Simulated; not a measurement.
Records of electronic-structure calculations.

```json
{"subject": "Te2Au (P-3m1): electron–phonon coupling and resistivity", "lattice_ang": [[4.1452, 0.0, -0.0], [-2.0726, 3.5898, 0.0], [-0.0, 0.0, 5.1085]], "atoms": [["Te", 0.6667, 0.3333, 0.2896], ["Te", 0.3333, 0.6667, 0.7104], ["Au", 1.0, 1.0, 0.0]], "method": "DFT PBEsol, scalar-relativistic, plane waves, PAW", "program": "unnamed code", "settings_of_one_run": "cutoff 420 eV, 6×6×4 k-mesh, Methfessel-Paxton occupations, smearing width 0.2 eV, 12×12×8 scattering mesh, 3×3×2 q-mesh", "cost": "6 runs, 15 min in all on 4 threads of Arm Neoverse V2, shared host (the runs of this entry)", "notes": "In doubt: the program doubts the meshes or the phonons of the coupling sums (in some of the runs), which bears on λ, Tc and transport values. The program’s warnings: eigensolver not converged and vibrations at or below zero. The resistivity is not converged: the component that moves most changes by 49 % between the two finest meshes at 300 K. No spin–orbit coupling, which matters for Au. The imaginary mode of the coarsest meshes is gone at the same wavevector on the finer ones. In the run quoted no mode is imaginary at the wavevectors of the 3×3×2 mesh; another run of the session found or stopped at an imaginary mode. Only scattering by harmonic phonons counts; impurities, grain boundaries and thermal expansion are left out.", "results": {"run": "PBEsol, q 3×3×2, k 6×6×4, scattering 12×12×8", "coupling_constant_lambda": "0.698", "log_mean_phonon_energy_omega_log": "8.18 meV", "states_at_the_fermi_level": "0.675 states/eV/spin/cell", "drude_plasma_energy": "7.28, 7.28, 8.47 eV (xx, yy, zz)", "hall_coefficient_at_300_k": "22, 22, 17 (field along x, y, z) × 10⁻¹¹ m³/C", "change_between_its_two_finest_scattering_meshes": "λ 32 %, resistivity at 300 K 49 %", "time_of_that_run": "12 min"}}
```

[Logs are printed without paths, hosts, clocks, repeated set-up lines and the standing remarks that a program may print on its own settings, such as how far it seeks lower states.]

[Hosts, paths, dates, database ids (printed as entryN), source tags and the programs' standing remarks are cut or masked in the printed files.]
